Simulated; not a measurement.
# Charge state +1 of Al_i (6-fold void) in AlH3 (Fd-3m), part 2 of 2

One charge state (+1) of a self-interstitial in AlH3 (Fd-3m), run in a cell of 64 host atoms with 1 Al put in.

Plane-wave PAW DFT, PBEsol; relaxation and single points of a defect supercell at fixed charge in a uniform background.

So far: The starting structure; Relaxing the atoms, PBEsol.

### 3. Single point

Level of this step: plane-wave PAW DFT, PBEsol; single point of a charged defect supercell on the structure relaxed with PBEsol.

The relaxed structure is kept and the sampling changed to a 2×2×2 shifted mesh. This run also reports how far each state near the gap is spread.

The sampling is now a 2×2×2 shifted mesh.

Contents of qp1.point/input.yaml:

```yaml
crystal:
  checkpoint: "../qp1.relax.run"
  host: checkpoint
total_charge: 1
basis:
  ecutwfc: 420
  xc_grid: 2
hamiltonian:
  xc: pbesol
kpoints:
  mp_grid: { grid: [2, 2, 2], shift: [0.5, 0.5, 0.5] }
scf:
  occupations: { method: fermi_dirac, width: 0.01 }
  max_iter: 80
output:
  forces: true
  eigenvalues: true
  charged_corrections:
    epsilon: 3.61
    static_epsilon: 7.73
    defect_position: [0.25, 0.25, 0.25]
  eigenstates: { localisation: true }
  populations: true
  band_densities: [{ bands: [v1, v1] }, { bands: [c1, c1] }]
  write_density: true
  write_potential: true
  volumetric_format: npy
checkpoint:
  read: "../qp1.relax.run"
  write: "../qp1.point.run"
  compress: false
  write_wavefunctions: false
  write_every: 100000
```

On the command line:

```
> dft run input.yaml --threads 4 --pin off --max-ram 7536MiB --backend cpu --events-out ev --progress --plain --runs-dir out
```

Numbers of over 12 decimals in the logs are rounded to 6 here.

Log:

```text
[...]
crystal.checkpoint: the structure is that of <dir>, a `relax` run, at its step 14: its result, under pbesol at a charge of 1 e; 65 atoms read, 0 with a starting moment; crystal.structure_sha256 for this input is
[...]
Crystal: 65 atoms, lattice volume = 734.122 Å³
Basis set: ecut = 420 eV, 14363 PW (Γ), exchange–correlation on 128×128×128 points (8 copies of the dense FFT grid, shifted against one another)
Bands: 114, of which v1, the nominal top of the filled ones, is band 49 counted from 1 (48 counted from 0)
Symmetry: 1 space group operations
[...]
k-points: 4 of 8 (time reversal used)
[...]
SCF iter   6: F=-9667.990898 eV  HF=-9667.990898 eV  |F-HF|=6.58e-9  |Δ(HF+E_count)|=   1.25e-7  Δρ=1.18e-6  dr2=2.70e-8  ethr=1.02e-10  ⟨swp⟩=13.8  Hψ=2716  notcnv=0
SCF 1 converged in 6 iterations: F = -9667.990898 eV  dr2 = 2.70e-8
[...]
WARN: The input density's exchange-correlation potential varies sharply where the density is thin. Do not read a vacuum level from v_tot or v_xc, or from such a field of the output density. [...]
SCF converged after 6 iterations
Free energy (F): -9667.990898 eV
[...]
Internal energy: -9667.990898 eV  (E = F + TS)
E sigma→0 (E₀):  -9667.990898 eV
Fermi energy:    1.660861 eV
[...]
--- Forces (eV/Å), atoms counted from 1 ---
  atom   1  Al    -0.00654761    -0.00883253    -0.01314129
  atom   2  Al     0.00492526    -0.00000340    -0.00017016
  [... 19 atoms left out ...]
  atom  22  H      0.04042616     0.03107227    -0.00512681
  [... 2 atoms left out ...]
  atom  25  H     -0.00157573    -0.01870211    -0.00101168
  [... 12 atoms left out ...]
  atom  38  H     -0.00895862     0.03401505     0.03847689
  [... 2 atoms left out ...]
  atom  41  H     -0.00409059    -0.01563092     0.00991106
  [... 3 atoms left out ...]
  atom  45  H     -0.02744924    -0.02814136     0.00673057
  [... 4 atoms left out ...]
  atom  50  H      0.00058921     0.00511660     0.00055856
  [... 3 atoms left out ...]
  atom  54  H     -0.03199228    -0.01059287    -0.03082900
  [... 4 atoms left out ...]
  atom  59  H      0.00925006    -0.01080971    -0.00722727
  [... 3 atoms left out ...]
  atom  63  H      0.00626667    -0.02872390    -0.02902247
  [... 1 atom left out ...]
  atom  65  Al     0.01490361     0.05018970     0.01419831
  max |Σ_I F_I| component: 1.17e-5 eV/Å
--- Charged-cell corrections in eV (Makov–Payne, q = +1.000 e, ε = 3.610 of the electrons, 7.730 with the ions) ---
[...]
E_corr1          = +0.627283  (monopole, q²α_M/2εL)
  F Makov-Payne    = n/a  (the rows are of the electrons' constant alone; dft place-levels tells what screens the charge)
[...]
--- Band table (eV) ---
[...]
[... further k-points left out ...]
--- Löwdin populations: 65 sites ---
  site symbol       q [e]
     0     Al      2.2765
     1     Al      2.3033
  [... 19 atoms left out ...]
    21      H      1.1795
  [... 2 atoms left out ...]
    24      H      1.1773
  [... 12 atoms left out ...]
    37      H      1.1793
  [... 2 atoms left out ...]
    40      H      1.2051
  [... 3 atoms left out ...]
    44      H      1.1970
  [... 4 atoms left out ...]
    49      H      1.1975
  [... 3 atoms left out ...]
    53      H      1.2049
  [... 4 atoms left out ...]
    58      H      1.2051
  [... 3 atoms left out ...]
    62      H      1.1970
  [... 1 atom left out ...]
    64     Al      2.6101
  spilling = 0.013614 (of n_electrons = 98.000000)
--- Band densities, each state counted as filled ---
  window                                       electrons  max residual (eV)  cut levels
  bands: [v1, v1]                               2.000000             1.8e-9           0
  bands: [c1, c1]                               2.000000             2.9e-4           0
```

Run time: 20 s. Hardware: 4 threads of Arm Neoverse V1, shared host; peak memory 1.7 GiB; 74 s of CPU time.

Under PBEsol at a 2×2×2 shifted mesh the largest force component on this structure is 0.05 eV/Å.

States next to the filling edge at the first k-point, on the run's own zero (eigenstates.tsv). The participation number counts the atoms that a state is spread over, of 65; bands count from 0.

```
spin  band  energy (eV)  occupation  participation  largest share on  share
both    43       -0.984        2.00           36.6               H54   0.06
both    44       -0.875        2.00           41.0               H46   0.04
both    45       -0.866        2.00           37.7               H56   0.07
both    46       -0.419        2.00           39.3               H56   0.05
both    47       -0.381        2.00           36.6               H24   0.05
both    48        0.096        2.00            5.2              Al65   0.42
both    49        3.224        0.00           32.4              Al65   0.11
both    50        3.380        0.00           40.6              Al65   0.10
both    51        3.394        0.00           40.6               Al1   0.05
both    52        3.500        0.00           35.3              Al65   0.06
both    53        3.590        0.00           31.3              Al65   0.12
```

Under PBEsol at the first k-point of a 2×2×2 shifted mesh, the highest filled state is spread over 5 of 65 atoms, and the lowest empty one, 3.13 eV above it, is spread over 32 of 65 atoms.

Valence electrons by atom (Löwdin), nearest atoms first, with the excess over far atoms of the same element, which can also hold differences between inequivalent host sites (the log counts sites from 0):

| atom | distance from the centre (Å) | electrons | excess |
| --- | --- | --- | --- |
| Al65 | 1.06 | 2.610 | 0.325 |
| H63 | 2.75 | 1.197 | 0.001 |
| H45 | 2.75 | 1.197 | 0.001 |
| H50 | 2.75 | 1.197 | 0.001 |
| H54 | 2.79 | 1.205 | 0.009 |
| H41 | 2.79 | 1.205 | 0.009 |
| H59 | 2.79 | 1.205 | 0.009 |
| H38 | 2.97 | 1.179 | -0.017 |

Smooth density of the highest filled band in the ac plane at fractional y = 0.250, through the centre, with atoms of H within 0.45 Å of it.

Ten steps, logarithmic in the rise over the least value, from '0' (0.00 Å⁻³) to '9' (0.15 Å⁻³), each cell a mean:
```
2212357642000000112210012
1224579753100000001000001
0124567653100000000000000
0012455542110000000000000
2320133211232100000000001
4541001001453100000000002
4542000001353100000000012
2321112111232100000000001
1111234321111000000000001
0001356531000000000000000
0001367531000000001100000
0001245421000000122210000
0001122210000001135420000
0122332210000000135420000
0134554432100011122211221
0256776543111222110013443
1468888764212454210135675
2579999875323665310135787
1589999975323565310135786
1688899975322343210024554
1578899875311111111113442
0367888754210000134311221
1135665432100001235520122
2101112100000001234420012
```
Columns run along a (9.0 Å), rows up along c (9.0 Å). Atoms in or near the plane, at fractional coordinates: H at (0.25, 0.94), H at (0.75, 0.45), H at (0.24, 0.55), H at (0.75, 0.05), H at (0.45, 0.75), H at (0.94, 0.25), H at (0.05, 0.75), H at (0.55, 0.24).

Smooth density of the lowest empty band in the ac plane at fractional y = 0.250, through the centre, with atoms of H within 0.45 Å of it.

Ten steps, logarithmic in the rise over the least value, from '0' (0.01 × 1e-2 Å⁻³) to '9' (2.05 × 1e-2 Å⁻³), each cell a mean:
```
5456776555531244443345555
5555654456542123321124455
6666655566642112210012345
5677766666542111100001234
5666666655432111100000123
5765555543354321100000013
5655444433465432110000123
5665443444555432111001134
6666544444444332221111234
6666434444333322222111234
5555324443223323333211123
3343323443344323444311111
2234444444445323456423332
4455555555544323455335554
5566777665544334443346665
5677888776554344433456655
6788999877654444434566545
7899999987654444434566446
8999999987653234334666557
8999889987653234444677667
7999999987643456554677656
7899999876543466665677655
6789998776533466666766654
5677887665431456655556655
```
Columns run along a (9.0 Å), rows up along c (9.0 Å). Atoms in or near the plane, at fractional coordinates: H at (0.25, 0.94), H at (0.75, 0.45), H at (0.24, 0.55), H at (0.75, 0.05), H at (0.45, 0.75), H at (0.94, 0.25), H at (0.05, 0.75), H at (0.55, 0.24).

Valence density in the ac plane at fractional y = 0.250, through the centre, with atoms of H within 0.45 Å of it. It is the smooth field of the valence electrons, not physical close to the nuclei.

Values in e/Å³, 13 rows by 16 columns, each cell a mean:
```
0.2 0.2 0.2 0.7 1.0 0.3 0.1 0.2 0.2 0.1 0.0 0.1 0.1 0.1 0.0 0.1
0.1 0.2 0.2 0.4 0.4 0.2 0.1 0.1 0.1 0.0 0.0 0.0 0.0 0.0 0.0 0.0
0.5 0.6 0.2 0.1 0.1 0.2 0.4 0.6 0.2 0.0 0.0 0.0 0.0 0.0 0.0 0.1
0.7 0.7 0.2 0.1 0.1 0.2 0.6 0.9 0.2 0.0 0.0 0.0 0.0 0.0 0.0 0.1
0.1 0.2 0.2 0.3 0.3 0.2 0.2 0.2 0.1 0.0 0.0 0.0 0.0 0.0 0.0 0.1
0.2 0.1 0.2 0.8 0.9 0.3 0.1 0.2 0.2 0.1 0.0 0.0 0.1 0.0 0.0 0.1
0.3 0.1 0.1 0.3 0.3 0.1 0.1 0.3 0.4 0.1 0.1 0.5 0.6 0.2 0.1 0.3
0.1 0.1 0.0 0.0 0.0 0.0 0.0 0.1 0.2 0.1 0.2 0.7 0.8 0.3 0.1 0.1
0.1 0.1 0.1 0.1 0.0 0.0 0.0 0.1 0.2 0.3 0.2 0.2 0.2 0.2 0.3 0.3
0.2 0.1 0.2 0.2 0.1 0.1 0.0 0.1 0.7 0.9 0.3 0.1 0.1 0.2 0.7 1.0
0.2 0.2 0.2 0.2 0.2 0.1 0.0 0.1 0.3 0.5 0.2 0.1 0.1 0.2 0.3 0.4
0.2 0.2 0.2 0.2 0.1 0.1 0.0 0.1 0.1 0.1 0.2 0.4 0.6 0.3 0.1 0.1
0.4 0.2 0.1 0.2 0.2 0.1 0.1 0.2 0.3 0.1 0.1 0.6 0.9 0.3 0.1 0.2
```
Columns run along a (9.0 Å), rows up along c (9.0 Å). Atoms in or near the plane, at fractional coordinates: H at (0.25, 0.94), H at (0.75, 0.45), H at (0.24, 0.55), H at (0.75, 0.05), H at (0.45, 0.75), H at (0.94, 0.25), H at (0.05, 0.75), H at (0.55, 0.24).

### 4. What came out

- charge: +1
- total moment: none, the run has no spin polarisation
- energy gained in the first finished relaxation of this state as set up: 1.11 eV, from the start as set up
- largest displacement from the places given at the start: 1.06 Å
- neighbours of Al65: H 2.03, H 2.11, H 2.12, H 2.31, H 2.31, H 2.46 Å
- highest filled state at the first k-point: spread over 5 of 65 atoms
- lowest empty state at the first k-point: 3.13 eV above it, spread over 32 of 65 atoms

At charge +1 the cell relaxes by 1.11 eV from its start (a figure that depends in part on that start) in its first finished relaxation; after the last one (PBEsol) atoms stand up to 1.06 Å from the places given at the start; at the first k-point the highest filled state is spread over 5 of 65 atoms and the lowest empty one lies 3.13 eV above it. The energy fell by 1.107 eV from the randomly displaced start; against the sites as typed, Al65 ends farthest off, by 1.06 Å, once the mean shift is taken out. Al65 ends 1.06 Å from where it was put, so the defect's name tells the start alone. Limits: PBEsol makes the gap too small and tends to spread out bound carriers.

[Logs are printed without paths, hosts, clocks, repeated set-up lines and the standing remarks that a program may print on its own settings, such as how far it seeks lower states.]

[Hosts, paths, dates, database ids (printed as entryN), source tags and the programs' standing remarks are cut or masked in the printed files.]

[A defect's name tells the site on which it was built; relaxed atoms can leave that site.]

[For some hosts the program warned that the k-mesh of the response run may be too coarse for force constants and the static dielectric constant; such warnings are not shown here.]
